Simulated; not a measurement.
# InP (F-43m): cost and accuracy of phonon frequencies, part 2 of 2

Wanted: the same phonon run on InP (F-43m) at several levels of theory.

DFT LDA, scalar-relativistic, plane waves, PAW; PAW set soft_1 (the session's first sound run).

So far, highest optical mode at the zone centre (no LO-TO term) (cm⁻¹): step 4 (a first phonon run, LDA, PAW; PAW set soft_1) 304; step 6 (k-mesh 20×20×20, LDA, PAW; PAW set soft_1) 304; step 8 (PBE, PAW; PAW set soft_1, cell volume +7.0 %, k-mesh 20×20×20) 284; step 10 (PBE+D3(BJ), PAW; PAW set soft_1, cell volume +3.5 %, k-mesh …) 297.

The database entry behind the starting cell differs from later determinations by our own check (0.1 to 0.3 % short, probably kX units), so it need not match the best structure at ambient conditions.

In doubt: the program warns that the response may not be converged on this k-mesh (steps 6, 8, 10), which bears on the force constants and all frequencies.

**12. Phonons at this level, cutoff 500 eV, k-mesh 20×20×20**

input.yaml

```yaml
crystal:
  lattice:
    - [0.0, 2.9538079432, 2.9538079432]
    - [2.9538079432, 0.0, 2.9538079432]
    - [2.9538079432, 2.9538079432, 0.0]
  atoms:
    - { symbol: In, position: [0.0, 0.0, 0.0] }
    - { symbol: P, position: [0.25, 0.25, 0.25] }
kpoints:
  mp_grid: { grid: [20, 20, 20] }
hamiltonian:
  xc: r2scan
  pseudopotentials: { kind: paw, paw: { folder: soft_1 } }
scf:
  occupations: { method: fixed }
output:
  eigenvalues: true
phonons:
  method: dfpt
  dielectric: true
  rigid_motions: translations
```

On the command line:

```sh
dft run input.yaml --threads 4 --pin off --max-ram 16384MiB --backend cpu --events-out ev --progress --plain --runs-dir out
```

Run time: 6.3 min. Hardware: 4 threads of Arm Neoverse V2, shared host; peak memory 4.1 GiB.

Without the LO-TO term. Patterns of degenerate modes are one choice out of their space. The modes at Γ (shares of kinetic energy by element, %):

| mode | frequency (cm⁻¹) | symmetry | In % | P % |
| --- | --- | --- | --- | --- |
| 1 | 0.0 | acoustic | 79 | 21 |
| 2 | 0.0 | acoustic | 79 | 21 |
| 3 | 0.0 | acoustic | 79 | 21 |
| 4 | 295.9 | T2 | 21 | 79 |
| 5 | 295.9 | T2 | 21 | 79 |
| 6 | 295.9 | T2 | 21 | 79 |

The highest optical mode at the zone centre (no LO-TO term) is 295.9 cm⁻¹, -7.7 cm⁻¹ against the base run, at a volume +4.2 % from the base.

**13. Relaxation at the next level, cutoff 420 eV, k-mesh 10×10×10**

A screened hybrid mixes in a quarter of short-range exact exchange, which tends to open gaps and stiffen bonds; exact exchange is dear, so it runs on a coarser k mesh. The cell is relaxed at this level first, starting from the base cell; the level goes from LDA, PAW; PAW set soft_1 to HSE06, PAW; PAW set soft_1, with a 10×10×10 k mesh.

This step: DFT HSE06, scalar-relativistic, plane waves, PAW; PAW set soft_1.

input.yaml

```yaml
crystal:
  lattice:
    - [0.0, 2.9134907638, 2.9134907638]
    - [2.9134907638, 0.0, 2.9134907638]
    - [2.9134907638, 2.9134907638, 0.0]
  atoms:
    - { symbol: In, position: [0.0, 0.0, 0.0] }
    - { symbol: P, position: [0.25, 0.25, 0.25] }
kpoints:
  mp_grid: { grid: [10, 10, 10] }
hamiltonian:
  xc: hse06
  pseudopotentials: { kind: paw, paw: { folder: soft_1 } }
scf:
  occupations: { method: fixed }
output:
  forces: true
  stress: true
  eigenvalues: true
relax:
  adjacent_minimum: "off"
  f_tol: 0.001
  max_steps: 60
  cell: { stress_tol: 0.01 }
```

Run time: 2.8 min. Hardware: 4 threads; peak memory 5.7 GiB.

The steps of the relaxation:

| step | energy less that of the first step (eV) | largest force component (eV/Å) | pressure (GPa) | volume (Å³) |
| --- | --- | --- | --- | --- |
| 1 | 0.0000 | 0.0000 | 2.91 | 49.46 |
| 2 | -0.0161 | 0.0000 | -0.50 | 51.78 |
| 3 | -0.0168 | 0.0000 | -0.03 | 51.43 |
| 4 | -0.0168 | 0.0000 | 0.00 | 51.40 |
| 5* | -0.0170 | 0.0000 | 0.00 | 51.40 |

Relaxation steps marked * repeat the geometry before them on a plane-wave basis chosen anew for their cell, so energy and pressure can jump there.

Forces are held to the 24 operations that the run works with; a distortion that breaks them can't arise in this run.

| conventional cell, symmetrised | before | after | change |
| --- | --- | --- | --- |
| a (Å) | 5.827 | 5.902 | +1.3 % |
| b (Å) | 5.827 | 5.902 | +1.3 % |
| c (Å) | 5.827 | 5.902 | +1.3 % |
| volume (Å³/atom) | 24.73 | 25.70 | +3.9 % |

The relaxed structure:

```cif
data_structure
_symmetry_space_group_name_H-M 'P 1'
_symmetry_Int_Tables_number 1
_cell_length_a 4.1734
_cell_length_b 4.1734
_cell_length_c 4.1734
_cell_angle_alpha 60.000
_cell_angle_beta 60.000
_cell_angle_gamma 60.000
_cell_volume 51.40
loop_
_atom_site_label
_atom_site_type_symbol
_atom_site_fract_x
_atom_site_fract_y
_atom_site_fract_z
_atom_site_occupancy
In1 In 0.00000 0.00000 0.00000 1
P2 P 0.25000 0.25000 0.25000 1
```

The volume is 25.70 Å³/atom, +3.9 % against the base level.

**14. Phonons at this level, cutoff 420 eV, k-mesh 10×10×10**

Phonons at this level's own cell. They come from finite displacements.

input.yaml, the sections that differ from step 13:

```yaml
crystal:
  lattice:
    - [0.0, 2.9510695969, 2.9510695969]
    - [2.9510695969, 0.0, 2.9510695969]
    - [2.9510695969, 2.9510695969, 0.0]
  atoms:
    - { symbol: In, position: [0.0, 0.0, 0.0] }
    - { symbol: P, position: [0.25, 0.25, 0.25] }
output:
  eigenvalues: true
phonons:
  method: fd
  supercell: [1, 1, 1]
# kpoints, hamiltonian, scf: as in step 13
# relax: removed
```

The job ended after 2.3 min (4 threads; peak memory 6.2 GiB).

The highest optical mode at the zone centre (no LO-TO term) is 300.3 cm⁻¹, -3.3 cm⁻¹ against the base run, at a volume +3.9 % from the base.

**15. The series together**

Times are for 4 threads of Arm Neoverse V2, shared host. The runs compared:

| no. | level | highest optical mode at the zone centre (no LO-TO term) (cm⁻¹) | volume per atom (Å³) | time | memory (GiB) |
| --- | --- | --- | --- | --- | --- |
| 1 | LDA, PAW; PAW set soft_1 | 303.6 | 24.73 | 11 min | 4.4 |
| 2 | PBE, PAW; PAW set soft_1 | 284.1 | 26.46 | 2.5 min | 3.0 |
| 3 | PBE+D3(BJ), PAW; PAW set soft_1 | 296.6 | 25.60 | 2.4 min | 3.1 |
| 4 | r2SCAN, PAW; PAW set soft_1 | 295.9 | 25.77 | 6.3 min | 4.1 |
| 5 | HSE06, PAW; PAW set soft_1 | 300.3 | 25.70 | 2.3 min | 6.2 |

**16. Results**

* highest optical mode at the zone centre (no LO-TO term), LDA, PAW; PAW set soft_1: 304 cm⁻¹
* highest optical mode at the zone centre (no LO-TO term), PBE, PAW; PAW set soft_1: 284 cm⁻¹
* highest optical mode at the zone centre (no LO-TO term), PBE+D3(BJ), PAW; PAW set soft_1: 297 cm⁻¹
* highest optical mode at the zone centre (no LO-TO term), r2SCAN, PAW; PAW set soft_1: 296 cm⁻¹
* highest optical mode at the zone centre (no LO-TO term), HSE06, PAW; PAW set soft_1: 300 cm⁻¹

Across the rungs the highest optical mode at the zone centre (no LO-TO term) spans 284 cm⁻¹ (PBE, PAW; PAW set soft_1) to 304 cm⁻¹ (LDA, PAW; PAW set soft_1), a spread of 6.4 % of the base value, while the cell spans 24.73 (LDA, PAW; PAW set soft_1) to 26.46 Å³/atom (PBE, PAW; PAW set soft_1). The phonon runs cost from 8.9 min (HSE06, PAW; PAW set soft_1) to 44 min (LDA, PAW; PAW set soft_1) of CPU time. The rungs differ in method, mesh or in what they compute (field response, Raman tensors), so these times are not like for like. Each level has its own relaxed cell, and hybrids run on coarser k meshes. With the field response the log warns that the k mesh is coarse for the force constants too, so the frequencies may not be converged. The PAW files were made for PBE and serve the other functionals too. In the phonons the program treats the change of the C6 weights of the dispersion term with coordination only in part. These are harmonic frequencies at zero temperature: anharmonic shifts, linewidths and thermal expansion are left out.

Comparison with the measured values:

| quantity | measured | r2SCAN, PAW; PAW set soft_1 | HSE06, PAW; PAW set soft_1 |
| --- | --- | --- | --- |
| Raman mode, TO (cm⁻¹) | 306.9 | 296 (-3.6 %) | 300 (-2.1 %) |

Measured values from pmc:9331096 (2022).

How well it matches: For the Raman mode, of the levels listed nearest comes HSE06, PAW; PAW set soft_1 (-2.1 %) and farthest r2SCAN, PAW; PAW set soft_1 (-3.6 %). For Raman mode the calculation has a static lattice, without zero-point motion or thermal expansion.

[Logs are printed without paths, hosts, clocks, repeated set-up lines and the standing remarks that a program may print on its own settings, such as how far it seeks lower states.]

[Hosts, paths, dates, database ids (printed as entryN), source tags and the programs' standing remarks are cut or masked in the printed files.]
